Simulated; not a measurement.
**Bi_P (+1) in a 48-atom cell of AgP2 (P2_1/c)**

Wanted: the geometry of Bi_P at charge +1 in AgP2 (P2_1/c), and the states that it brings. We take a cell of 48 host atoms with 1 P taken out and 1 Bi put in.

Calculated with an electronic-structure code; plane-wave PAW DFT, PBEsol; relaxation and single points of a defect supercell at fixed charge in a uniform background.

## Step 1: The starting structure

The cell holds 48 atoms: 16 Ag, 31 P and 1 Bi. Its edges and angles: a = 12.702 Å, b = 9.214 Å, c = 12.702 Å, α = 114.0°, β = 133.4°, γ = 91.4°. It derives from AgP2 (space group P2_1/c). Nearest the centre at fractional (0.258, 0.505, 0.345): Bi30 at 0.00 Å, P37 at 2.20 Å, P34 at 2.21 Å, P21 at 2.23 Å, Ag16 at 2.46 Å, P46 at 3.31 Å, P25 at 3.47 Å, P27 at 3.47 Å. The cell carries charge +1.

The host's dielectric constants go in as inputs: principal values (14.66, 15.66, 16.75) for the electrons alone, (15.10, 17.79, 16.13) with the ions, computed on the host (DFPT, PBEsol).

The cell's shortest repeat is 9.2 Å.

Spin is on, and the cell's moment is fixed at 1 μB.

## Step 2: Relaxation, PBEsol

Each atom starts 0.05 Å or so off its site in a random direction. Forces are taken at the zone centre alone. The cell holds 1 electron fewer than the neutral one, with a uniform background that keeps it neutral on the whole. The electron count is odd, so at least one spin is unpaired; this run locks the moment at 1 μB.

Contents of qp1_M1.relax/input.yaml:

```yaml
crystal:
  lattice:
    - [-9.24036559, 5.0204456, 7.12328091]
    - [3.04532869, -5.0204456, 7.10123043]
    - [9.24036559, 5.0204456, -7.12328091]
  atoms:
    - { symbol: Ag, position: [0.07277896, 0.47943383, 0.45230513] }
    - { symbol: Ag, position: [0.07277896, 0.97943383, 0.95230513] }
    - { symbol: Ag, position: [0.57277896, 0.47943383, 0.95230513] }
    - { symbol: Ag, position: [0.57277896, 0.97943383, 0.45230513] }
    - { symbol: Ag, position: [0.4728713, 0.27056617, 0.34334513] }
    - { symbol: Ag, position: [0.4728713, 0.77056617, 0.84334513] }
    - { symbol: Ag, position: [0.9728713, 0.27056617, 0.84334513] }
    - { symbol: Ag, position: [0.9728713, 0.77056617, 0.34334513] }
    - { symbol: Ag, position: [0.42722104, 0.02056617, 0.54769487] }
    - { symbol: Ag, position: [0.42722104, 0.52056617, 0.04769487] }
    - { symbol: Ag, position: [0.92722104, 0.02056617, 0.04769487] }
    - { symbol: Ag, position: [0.92722104, 0.52056617, 0.54769487] }
    - { symbol: Ag, position: [0.0271287, 0.22943383, 0.65665487] }
    - { symbol: Ag, position: [0.0271287, 0.72943383, 0.15665487] }
    - { symbol: Ag, position: [0.5271287, 0.22943383, 0.15665487] }
    - { symbol: Ag, position: [0.5271287, 0.72943383, 0.65665487] }
    - { symbol: P, position: [0.16018858, 0.25489508, 0.49687792] }
    - { symbol: P, position: [0.16018858, 0.75489508, 0.99687792] }
    - { symbol: P, position: [0.66018858, 0.25489508, 0.99687792] }
    - { symbol: P, position: [0.66018858, 0.75489508, 0.49687792] }
    - { symbol: P, position: [0.24198285, 0.49510492, 0.15529351] }
    - { symbol: P, position: [0.24198285, 0.99510492, 0.65529351] }
    - { symbol: P, position: [0.74198285, 0.49510492, 0.65529351] }
    - { symbol: P, position: [0.74198285, 0.99510492, 0.15529351] }
    - { symbol: P, position: [0.33981142, 0.24510492, 0.50312208] }
    - { symbol: P, position: [0.33981142, 0.74510492, 0.00312208] }
    - { symbol: P, position: [0.83981142, 0.24510492, 0.00312208] }
    - { symbol: P, position: [0.83981142, 0.74510492, 0.50312208] }
    - { symbol: P, position: [0.25801715, 0.00489508, 0.84470649] }
    - { symbol: P, position: [0.25801715, 0.50489508, 0.34470649] }
    - { symbol: P, position: [0.75801715, 0.00489508, 0.34470649] }
    - { symbol: P, position: [0.75801715, 0.50489508, 0.84470649] }
    - { symbol: P, position: [0.03504972, 0.01549928, 0.74790175] }
    - { symbol: P, position: [0.03504972, 0.51549928, 0.24790175] }
    - { symbol: P, position: [0.53504972, 0.01549928, 0.24790175] }
    - { symbol: P, position: [0.53504972, 0.51549928, 0.74790175] }
    - { symbol: P, position: [0.23240247, 0.23450072, 0.26955044] }
    - { symbol: P, position: [0.23240247, 0.73450072, 0.76955044] }
    - { symbol: P, position: [0.73240247, 0.23450072, 0.76955044] }
    - { symbol: P, position: [0.73240247, 0.73450072, 0.26955044] }
    - { symbol: P, position: [0.46495028, 0.48450072, 0.25209825] }
    - { symbol: P, position: [0.46495028, 0.98450072, 0.75209825] }
    - { symbol: P, position: [0.96495028, 0.48450072, 0.75209825] }
    - { symbol: P, position: [0.96495028, 0.98450072, 0.25209825] }
    - { symbol: P, position: [0.26759753, 0.26549928, 0.73044956] }
    - { symbol: P, position: [0.26759753, 0.76549928, 0.23044956] }
    - { symbol: P, position: [0.76759753, 0.26549928, 0.23044956] }
    - { symbol: P, position: [0.76759753, 0.76549928, 0.73044956] }
  supercell: [1, 1, 1]
  defects: [{ substitution: { at: 29, symbol: Bi } }]
total_charge: 1
basis:
  ecutwfc: 420
  xc_grid: 2
hamiltonian:
  xc: pbesol
kpoints:
  mp_grid: { grid: [1, 1, 1] }
magnetization:
  spin_polarized: true
  initial_magnetization: 1
  spin_locking: { lock_magnetization: hard }
scf:
  occupations: { method: fixed }
  max_iter: 100
output:
  forces: true
  charged_corrections:
    epsilon: [[14.66, 0.0, -0.04], [0.0, 16.75, 0.0], [-0.04, 0.0, 15.66]]
    static_epsilon: [15.1, 17.79, 16.13]
relax:
  f_tol: 0.02
  max_steps: 80
  random_displacement: { amplitude: 0.05, seed: 2220 }
checkpoint:
  write: "../qp1_M1.relax.run"
  compress: false
  write_wavefunctions: true
  write_every: 100000
```

On the command line:

```
$ dft run input.yaml --threads 4 --pin off --max-ram 6594MiB --backend cpu --events-out ev --progress --plain --runs-dir out
```

Numbers of over 12 decimals in the logs are rounded to 6 here.

Output:

```text
[... repeated set-up lines and file paths are left out, and long positions are rounded to six places ...]
Engine: dft, x86_64-unknown-linux-gnu
Pseudopotentials: kind: paw
Pseudopotential: Ag, paw, valence charge 19, recommended cutoff 420 eV (normal), Ag.paw
Pseudopotential: P, paw, valence charge 5, recommended cutoff 420 eV (normal), P.paw
Pseudopotential: Bi, paw, valence charge 15, recommended cutoff 420 eV (normal), Bi.paw
Functional definition: PBEsol
  exchange = pbesol_x
  correlation = pbesol_c
Crystal: 48 atoms, lattice volume = 876.677 Å³
Basis set: ecut = 420 eV, 17181 PW (Γ), exchange–correlation on 180×128×180 points (8 copies of the dense FFT grid, shifted against one another)
Bands: 285, of which v1, the nominal top of the filled ones, is band 237 counted from 1 (236 counted from 0)
Symmetry: 1 space group operations
k-points: 1
Non-local potential: Ag, projectors of the file, l = 0: 3, l = 1: 2, l = 2: 2, l = 3: 1
Non-local potential: P, projectors of the file, l = 0: 2, l = 1: 2, l = 2: 2
Non-local potential: Bi, projectors of the file, l = 0: 2, l = 1: 2, l = 2: 2, l = 3: 2
PAW form: soft (Blöchl's): semilocal exchange-correlation on the pseudo side does not see the compensation charge
PAW frozen core: Ag, regenerated for the run's functional, and the local potential with it (the file was generated under x = pbe(κ = 0.804, μ = 0.219515), c = pbe(β = 0.066725))
PAW frozen core: P, regenerated for the run's functional, and the local potential with it (the file was generated under x = pbe(κ = 0.804, μ = 0.219515), c = pbe(β = 0.066725))
PAW frozen core: Bi, regenerated for the run's functional, and the local potential with it (the file was generated under x = pbe(κ = 0.804, μ = 0.219515), c = pbe(β = 0.066725))
PAW one-centre angular grid: Ag, 590 points (default); XC on 64 Gauss nodes
PAW one-centre angular grid: P, 110 points (default); XC on 64 Gauss nodes
PAW one-centre angular grid: Bi, 590 points (default); XC on 64 Gauss nodes
Initial density: superposition of atomic densities (chi_scale 0.1, normalization cell)
Starting moments: Σ|m| = 1 μB on 48 of 48 sites
Initial wavefunctions: pseudopotential atomic-orbital guess
Functional: x = pbesol(κ = 0.804, μ = 0.123457), c = pbesol(β = 0.046)
SCF iter   1: F=—  HF=-155554.849223 eV  |F-HF|=—  |Δ(HF+E_count)|=         —  Δρ=2.91e-2 (↑2.91e-2 ↓2.87e-2)  dr2=3.55e1  dr2_m=6.44e-3  M=1.000 μB ∫|m|=1.007 μB  β_m=0.30  ethr=3.10e-3  ⟨swp⟩=6.0  Hψ=2034  notcnv=0  defer=88
preconditioner: auto → Resta (q_TF=auto, 2.462 Å⁻¹)  ε∞=9.2  [insulator: Δε(μ)=0.259 eV  Ē_g=8.030 eV  n_scr=214 (ndim 8)  ℏωp=23.0 eV  f_vac=0.000  ε∞_Penn≈9.2]
spin=Collinear: Resta preconditioning applied to the charge; magnetization (m = ρ↑ − ρ↓) channel mixes plain (no charge-response kernel on spin).
SCF iter   2: F=—  HF=-155549.081178 eV  |F-HF|=—  |Δ(HF+E_count)|=    5.77e0  Δρ=1.63e-2 (↑1.63e-2 ↓1.60e-2)  dr2=9.29e0  dr2_m=3.63e-3  M=1.000 μB ∫|m|=1.012 μB  β_m=0.44  ethr=3.10e-3  ⟨swp⟩=2.0  Hψ=867  notcnv=0  defer=80
SCF iter   3: F=—  HF=-155546.990350 eV  |F-HF|=—  |Δ(HF+E_count)|=    2.09e0  Δρ=6.99e-3 (↑6.99e-3 ↓6.90e-3)  dr2=1.19e0  dr2_m=8.91e-4  M=1.000 μB ∫|m|=1.040 μB  β_m=0.65  ethr=1.96e-3  ⟨swp⟩=3.0  Hψ=743  notcnv=0  defer=91
SCF iter   4: F=—  HF=-155546.662455 eV  |F-HF|=—  |Δ(HF+E_count)|=   3.28e-1  Δρ=8.32e-4 (↑8.30e-4 ↓8.32e-4)  dr2=3.27e-2  dr2_m=2.14e-5  M=1.000 μB ∫|m|=1.072 μB  β_m=0.77  ethr=2.51e-4  ⟨swp⟩=3.0  Hψ=902  notcnv=0  defer=93
SCF iter   5: F=—  HF=-155546.668951 eV  |F-HF|=—  |Δ(HF+E_count)|=   6.50e-3  Δρ=4.69e-4 (↑4.58e-4 ↓4.69e-4)  dr2=9.80e-3  dr2_m=2.11e-6  M=1.000 μB ∫|m|=1.078 μB  β_m=0.80  ethr=6.92e-6  ⟨swp⟩=2.5  Hψ=940  notcnv=0  defer=93
SCF iter   6: F=—  HF=-155546.669074 eV  |F-HF|=—  |Δ(HF+E_count)|=   1.24e-4  Δρ=2.31e-4 (↑2.25e-4 ↓2.31e-4)  dr2=1.97e-3  dr2_m=4.29e-7  M=1.000 μB ∫|m|=1.079 μB  β_m=0.75  ethr=2.07e-6  ⟨swp⟩=2.0  Hψ=969  notcnv=0  defer=93
SCF iter   7: F=—  HF=-155546.668981 eV  |F-HF|=—  |Δ(HF+E_count)|=   9.31e-5  Δρ=6.94e-5 (↑6.85e-5 ↓6.94e-5)  dr2=1.93e-4  dr2_m=5.20e-8  M=1.000 μB ∫|m|=1.079 μB  β_m=0.85  ethr=4.17e-7  ⟨swp⟩=3.0  Hψ=1107  notcnv=0  defer=93
SCF iter   8: F=—  HF=-155546.669024 eV  |F-HF|=—  |Δ(HF+E_count)|=   4.24e-5  Δρ=1.92e-5 (↑1.92e-5 ↓1.89e-5)  dr2=1.44e-5  dr2_m=2.23e-8  M=1.000 μB ∫|m|=1.079 μB  β_m=0.87  ethr=4.08e-8  ⟨swp⟩=2.5  Hψ=913  notcnv=0  defer=93
SCF iter   9: F=-155546.669024 eV  HF=-155546.669026 eV  |F-HF|=1.80e-6  |Δ(HF+E_count)|=   2.44e-6  Δρ=8.84e-6 (↑8.52e-6 ↓8.84e-6)  dr2=3.09e-6  dr2_m=2.14e-9  M=1.000 μB ∫|m|=1.079 μB  ethr=2.11e-9  ⟨swp⟩=4.0  Hψ=1777  notcnv=0
SCF 1 converged in 9 iterations: F = -155546.669024 eV  dr2 = 3.09e-6
  greatest PAW one-centre occupation: 1.001 electrons in one spin orbital (limit 2), on the Ag atom at site 9 (counted from 0), in its partial waves of l = 0
relax step   1: F+E_penalty+E_count = -155546.66902441 eV  Δ(F+E_penalty+E_count) = +0.000e0 eV  max|allowed force component| = 6.030e0 eV/Å  Δτ_max = 0.0000 Å  (9 SCF iters, dr2 threshold 1.00e-5 eV, accepted)
[... the SCF cycles and remarks between the steps are left out from here to the last step ...]
relax step   2: F+E_penalty+E_count = -155549.98511627 eV  Δ(F+E_penalty+E_count) = -3.316e0 eV  max|allowed force component| = 1.531e0 eV/Å  Δτ_max = 0.1961 Å  (6 SCF iters, dr2 threshold 1.00e-4 eV, accepted)
relax step   3: F+E_penalty+E_count = -155550.83411044 eV  Δ(F+E_penalty+E_count) = -8.490e-1 eV  max|allowed force component| = 5.880e-1 eV/Å  Δτ_max = 0.1948 Å  (5 SCF iters, dr2 threshold 1.00e-4 eV, accepted)
relax step   4: F+E_penalty+E_count = -155551.12201686 eV  Δ(F+E_penalty+E_count) = -2.879e-1 eV  max|allowed force component| = 2.332e-1 eV/Å  Δτ_max = 0.1950 Å  (6 SCF iters, dr2 threshold 2.23e-5 eV, accepted)
relax step   5: F+E_penalty+E_count = -155551.12977780 eV  Δ(F+E_penalty+E_count) = -7.761e-3 eV  max|allowed force component| = 5.605e-1 eV/Å  Δτ_max = 0.2000 Å  (7 SCF iters, dr2 threshold 8.02e-6 eV, accepted)
relax step   6: F+E_penalty+E_count = -155551.18814360 eV  Δ(F+E_penalty+E_count) = -5.837e-2 eV  max|allowed force component| = 2.471e-1 eV/Å  Δτ_max = 0.1265 Å  (5 SCF iters, dr2 threshold 4.94e-5 eV, accepted)
relax step   7: F+E_penalty+E_count = -155551.19722516 eV  Δ(F+E_penalty+E_count) = -9.082e-3 eV  max|allowed force component| = 6.960e-2 eV/Å  Δτ_max = 0.0845 Å  (5 SCF iters, dr2 threshold 1.19e-5 eV, accepted)
relax step   8: F+E_penalty+E_count = -155551.20146376 eV  Δ(F+E_penalty+E_count) = -4.239e-3 eV  max|allowed force component| = 4.707e-2 eV/Å  Δτ_max = 0.0183 Å  (7 SCF iters, accepted)
SCF iter   1: F=—  HF=-155551.202705 eV  |F-HF|=—  |Δ(HF+E_count)|=         —  Δρ=3.61e-4 (↑3.53e-4 ↓3.61e-4)  dr2=3.51e-3  dr2_m=3.50e-5  M=1.000 μB ∫|m|=1.082 μB  β_m=0.30  ethr=7.89e-6  ⟨swp⟩=6.5  Hψ=1283  notcnv=0  defer=93
SCF iter   2: F=—  HF=-155551.202139 eV  |F-HF|=—  |Δ(HF+E_count)|=   5.67e-4  Δρ=2.56e-4 (↑2.55e-4 ↓2.56e-4)  dr2=1.70e-3  dr2_m=1.65e-5  M=1.000 μB ∫|m|=1.082 μB  β_m=0.63  ethr=7.41e-7  ⟨swp⟩=2.0  Hψ=698  notcnv=0  defer=93
SCF iter   3: F=—  HF=-155551.201720 eV  |F-HF|=—  |Δ(HF+E_count)|=   4.19e-4  Δρ=5.37e-5 (↑4.97e-5 ↓5.37e-5)  dr2=8.25e-5  dr2_m=6.19e-7  M=1.000 μB ∫|m|=1.082 μB  β_m=0.64  ethr=3.60e-7  ⟨swp⟩=2.0  Hψ=768  notcnv=0  defer=93
SCF iter   4: F=—  HF=-155551.202047 eV  |F-HF|=—  |Δ(HF+E_count)|=   3.28e-4  Δρ=1.79e-5 (↑1.79e-5 ↓1.78e-5)  dr2=1.21e-5  dr2_m=3.27e-8  M=1.000 μB ∫|m|=1.082 μB  β_m=0.73  ethr=1.74e-8  ⟨swp⟩=2.0  Hψ=868  notcnv=0  defer=93
SCF iter   5: F=—  HF=-155551.202046 eV  |F-HF|=—  |Δ(HF+E_count)|=   1.04e-6  Δρ=4.75e-6 (↑4.75e-6 ↓4.67e-6)  dr2=1.39e-6  dr2_m=1.84e-9  M=1.000 μB ∫|m|=1.082 μB  β_m=0.85  ethr=2.57e-9  ⟨swp⟩=2.0  Hψ=719  notcnv=0  defer=93
SCF iter   6: F=—  HF=-155551.202046 eV  |F-HF|=—  |Δ(HF+E_count)|=   4.92e-8  Δρ=2.02e-6 (↑1.98e-6 ↓2.02e-6)  dr2=2.20e-7  dr2_m=9.68e-11  M=1.000 μB ∫|m|=1.082 μB  β_m=0.89  ethr=2.93e-10  ⟨swp⟩=2.0  Hψ=835  notcnv=0  defer=93
SCF iter   7: F=-155551.202046 eV  HF=-155551.202046 eV  |F-HF|=4.27e-8  |Δ(HF+E_count)|=   9.43e-9  Δρ=1.24e-6 (↑1.20e-6 ↓1.24e-6)  dr2=5.82e-8  dr2_m=3.67e-11  M=1.000 μB ∫|m|=1.082 μB  ethr=2.11e-11  ⟨swp⟩=4.0  Hψ=1776  notcnv=0
SCF 9 converged in 7 iterations: F = -155551.202046 eV  dr2 = 5.82e-8
relax step   9: F+E_penalty+E_count = -155551.20204645 eV  Δ(F+E_penalty+E_count) = -5.827e-4 eV  max|allowed force component| = 1.859e-2 eV/Å  Δτ_max = 0.0214 Å  (7 SCF iters, accepted)
NSCF: frozen V_eff on 1 k-points
the band table was solved once a step of the walk had ended and its energy, with any forces and stress, was formed, with the checks that follow a solve (2336 applications of the Hamiltonian). They found nothing against the state; [...]
SCF converged after 7 iterations
Stability checked in part: among states of this total moment the steps that led to this state did not find it unstable. No probe was made; neither looks for a lower state of another moment (fixed_total_moment; see scf.lower_state_search)
Magnetization: 1.0000 μB (237.0000 up, 236.0000 down)
Absolute magnetization: 1.0873 μB (∫|ρ↑−ρ↓|, with the PAW one-centre terms)
Spin contamination: 0.0004 ħ² per cell (⟨S²⟩ above its minimum at these occupations)
Per-site moments (μB) at R_I (Å): [(0.012951, 1.013570), (0.00725788, 1.006730), (0.00897374, 1.000422), [... 45 left out ...]
Free energy (F): -155551.202046 eV
Harris-Foulkes:  -155551.202046 eV  (|F-HF|=4.27e-8)
Internal energy: -155551.202046 eV  (E = F + TS)
E sigma→0 (E₀):  -155551.202046 eV
Fermi energy:    10.601624 (↑ 10.601624, ↓ 10.502965) eV
--- Per-component energies (eV) ---
  E_band       = -5270.628887
  E_kinetic    = 10923.287821
  E_local      = -57352.097935  (includes V_loc(G=0)·N_el)
  E_nonlocal   = 2921.512583
  E_hartree    = 25552.116495
  E_xc         = -4982.360784
  E_vxc        = -5779.072472  (∫ρ·V_xc dr)
  E_paw        = -89031.321113  (= ΣΔE_a)
  E_vpaw       = -7088.461654  (= ΣTr[D̂ρ^β])
  E_aug_tail   = 0.004309  (compensation charges beyond the density's cutoff)
  E_ewald      = -43589.025979
  E_core_change = 6.682555  (= ΣΔE_core)
  E_smearing   = -0.000000  (= −TS)
  E_closure    = -0.000000  (closes the sum)
  E_deformation_potential = 16.212025  (in the stress; not in F)
  Σ components = -155551.202046   (vs F -155551.202046, Δ=0.00e0)
--- Forces (eV/Å), atoms counted from 1 ---
  atom   1  Ag     0.00355554    -0.00889835    -0.01123276
  atom   2  Ag     0.00213906    -0.00340068     0.00343624
  [... 2 atoms left out ...]
  atom   5  Ag     0.00502557     0.00553572     0.00269810
  [... 10 atoms left out ...]
  atom  16  Ag    -0.01124488    -0.00380721    -0.01130724
  [... 4 atoms left out ...]
  atom  21  P     -0.00057335    -0.01859474     0.00332741
  [... 3 atoms left out ...]
  atom  25  P      0.00687656    -0.00206766     0.00313482
  [... 1 atom left out ...]
  atom  27  P      0.00014216    -0.00044266     0.00814702
  [... 2 atoms left out ...]
  atom  30  Bi     0.01055271     0.00247606    -0.01009368
  [... 3 atoms left out ...]
  atom  34  P     -0.00340696     0.01733326    -0.00221230
  [... 2 atoms left out ...]
  atom  37  P      0.00477580     0.00699557     0.00088272
  [... 8 atoms left out ...]
  atom  46  P     -0.00532982    -0.00282293    -0.00865035
  [... 2 atoms left out ...]
  max |Σ_I F_I| component: 1.79e-5 eV/Å
--- Charged-cell corrections in eV (Makov–Payne, q = +1.000 e, ε = [15.100, 17.790, 16.130]) ---
  F (periodic)     = -155551.202046  (uncorrected; the corrections below are reported, never added to it)
  E_corr1          = +0.127896  (monopole, q²α_M/2ε̄L, of the cell on which ε is isotropic)
  F Makov-Payne    = -155551.074150  (F + E_corr1; no measured alignment; for a localised charge, not one spread in a band: unchecked)
  no potential alignment in this run, which stands beside a crystal: run the host's input off dft write-host-input, and read the two finished runs by dft place-levels (neither reads a slab, a wire or a sheet, whose cell leaves a vacuum)
--- Band table (eV) ---
  k-point 0 ↑: bands = ["-81.4270", "-81.3962", "-81.3471", "-81.3358", [... 277 left out ...] "15.3836", "15.5226", "15.5733", "15.5875"]
  k-point 0 ↓: bands = ["-81.4213", "-81.3853", "-81.3385", "-81.3302", [... 277 left out ...] "15.4010", "15.5402", "15.5925", "15.6042"]
--- Relaxed structure (9 steps of the walk, 9 accepted, 0 SCFs on fresh bases) ---
  F+E_penalty+E_count = -155551.20204645 eV   max|allowed force component| = 1.859e-2 eV/Å
  atoms:
    - { symbol: Ag, position: [0.076818, 0.481816, 0.456453] }
    - { symbol: Ag, position: [0.077195, 0.992341, 0.954634] }
    [... 2 atoms left out ...]
    - { symbol: Ag, position: [0.470212, 0.257419, 0.336177] }
    [... 10 atoms left out ...]
    - { symbol: Ag, position: [0.600904, 0.776716, 0.748883] }
    [... 4 atoms left out ...]
    - { symbol: P, position: [0.237474, 0.498739, 0.136961] }
    [... 3 atoms left out ...]
    - { symbol: P, position: [0.344557, 0.233198, 0.509716] }
    [... 1 atom left out ...]
    - { symbol: P, position: [0.835812, 0.243900, 0.005309] }
    [... 2 atoms left out ...]
    - { symbol: Bi, position: [0.285350, 0.543840, 0.384521] }
    [... 3 atoms left out ...]
    - { symbol: P, position: [0.006959, 0.522203, 0.238991] }
    [... 2 atoms left out ...]
    - { symbol: P, position: [0.239887, 0.214156, 0.276183] }
    [... 8 atoms left out ...]
    - { symbol: P, position: [0.263717, 0.768990, 0.218045] }
    [... 2 atoms left out ...]
```

It took 39 s on 4 threads of AMD EPYC 9R45, shared host; peak memory 2 GiB.

Relaxation path:

| step | energy less that of the first step (eV) | largest force component (eV/Å) |
| --- | --- | --- |
| 1 | 0.0000 | 6.0305 |
| 2 | -3.3161 | 1.5310 |
| 3 | -4.1651 | 0.5880 |
| 4 | -4.4530 | 0.2332 |
| 5 | -4.4608 | 0.5605 |
| 6 | -4.5191 | 0.2471 |
| 7 | -4.5282 | 0.0696 |
| 8 | -4.5324 | 0.0471 |
| 9 | -4.5330 | 0.0186 |

The atoms that moved most (Å, from the sites as typed, ahead of the random displacement, the mean shift of all atoms taken out):

| atom | dx | dy | dz | length |
| --- | --- | --- | --- | --- |
| Ag16 | 0.316 | 0.599 | 0.208 | 0.708 |
| Bi30 | 0.235 | 0.144 | 0.191 | 0.336 |
| P34 | 0.199 | -0.217 | -0.085 | 0.307 |
| P37 | -0.068 | 0.176 | -0.135 | 0.232 |
| P21 | -0.115 | -0.130 | 0.128 | 0.216 |
| Ag8 | -0.003 | -0.191 | 0.029 | 0.193 |
| Ag9 | -0.067 | 0.036 | -0.162 | 0.179 |
| Ag14 | 0.021 | -0.072 | 0.155 | 0.172 |

The largest force component ends at 0.0186 eV/Å, within the tolerance of 0.02 eV/Å. The energy fell by 4.53 eV, counted from the randomly displaced start.

Neighbours of Bi30 at the end:

| atom | distance (Å) |
| --- | --- |
| P34 | 2.577 |
| P21 | 2.593 |
| P37 | 2.622 |
| Ag16 | 2.844 |
| P46 | 3.413 |
| Ag1 | 3.444 |
| P42 | 3.540 |
| Ag9 | 3.549 |
| P41 | 3.590 |

(Part 1 of 2 ends here.)

[Logs are printed without paths, hosts, clocks, repeated set-up lines and the standing remarks that a program may print on its own settings, such as how far it seeks lower states.]

[Hosts, paths, dates, database ids (printed as entryN), source tags and the programs' standing remarks are cut or masked in the printed files.]

[A defect's name tells the site on which it was built; relaxed atoms can leave that site.]

[For some hosts the program warned that the k-mesh of the response run may be too coarse for force constants and the static dielectric constant; such warnings are not shown here.]
